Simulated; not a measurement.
Entries from a set of simulations; values are calculated unless marked as measured.

```cif
data_hfru
_symmetry_space_group_name_H-M 'Pm-3m'
_symmetry_Int_Tables_number 221
_cell_length_a 3.2086
_cell_length_b 3.2086
_cell_length_c 3.2086
_cell_angle_alpha 90.000
_cell_angle_beta 90.000
_cell_angle_gamma 90.000
_cell_volume 33.03
loop_
_atom_site_label
_atom_site_type_symbol
_atom_site_symmetry_multiplicity
_atom_site_Wyckoff_symbol
_atom_site_fract_x
_atom_site_fract_y
_atom_site_fract_z
_atom_site_occupancy
Hf1 Hf 1 a 0.00000 0.00000 0.00000 1
Ru1 Ru 1 b 0.50000 0.50000 0.50000 1
_calc_subject 'Lattice dynamics of HfRu (Pm-3m)'
_calc_method 'DFT PBEsol, scalar-relativistic, plane waves, PAW; PAW set soft_1'
_calc_program 'unnamed code'
_calc_settings_of_one_run 'cutoff 420 eV, 16×16×16 k-mesh, 4×4×4 q-mesh, Methfessel-Paxton occupations, smearing width 0.2 eV, PAW set soft 1'
_calc_cost '4 runs, 18 min in all on 4 threads of Arm Neoverse V1, shared host (the runs of this entry)'
_calc_notes 'With no gap, or one that is small against the smearing, the frequencies hang on the k mesh and the smearing, most of all near Kohn anomalies. Spin-orbit coupling is left out, which can matter for the heavy elements here. The PAW files were made for PBE and serve the other functionals too. These are harmonic frequencies at zero temperature: anharmonic shifts, linewidths and thermal expansion are left out.'
_calc_space_group_after_relaxation_within_0p01_a 'Pm-3m'
_calc_volume_per_atom '16.5 Å³'
_calc_electronic_character 'no gap on this mesh'
_calc_highest_optical_mode_at_the_zone_centre_no_lo_to_term '172 cm⁻¹'
_calc_lowest_optical_zone_centre_mode '172 cm⁻¹'
_calc_lowest_mode_on_the_q_mesh_acoustic_modes_at_gamma_apart '61.6 cm⁻¹'
_calc_highest_frequency_on_the_path_or_at_a_solved_wavevector '216 cm⁻¹'
_calc_zero_point_energy_per_atom '29.2 meV'
_calc_heat_capacity_at_300_k '23.7 J/(mol atoms K)'
_calc_vibrational_entropy_at_300_k '33.8 J/(mol atoms K)'
_calc_debye_temperature_second_moment '302 K'
_calc_imaginary_modes_on_the_4x4x4_q_mesh 'none'
```

[Logs are printed without paths, hosts, clocks, repeated set-up lines and the standing remarks that a program may print on its own settings, such as how far it seeks lower states.]

[Hosts, paths, dates, database ids (printed as entryN), source tags and the programs' standing remarks are cut or masked in the printed files.]
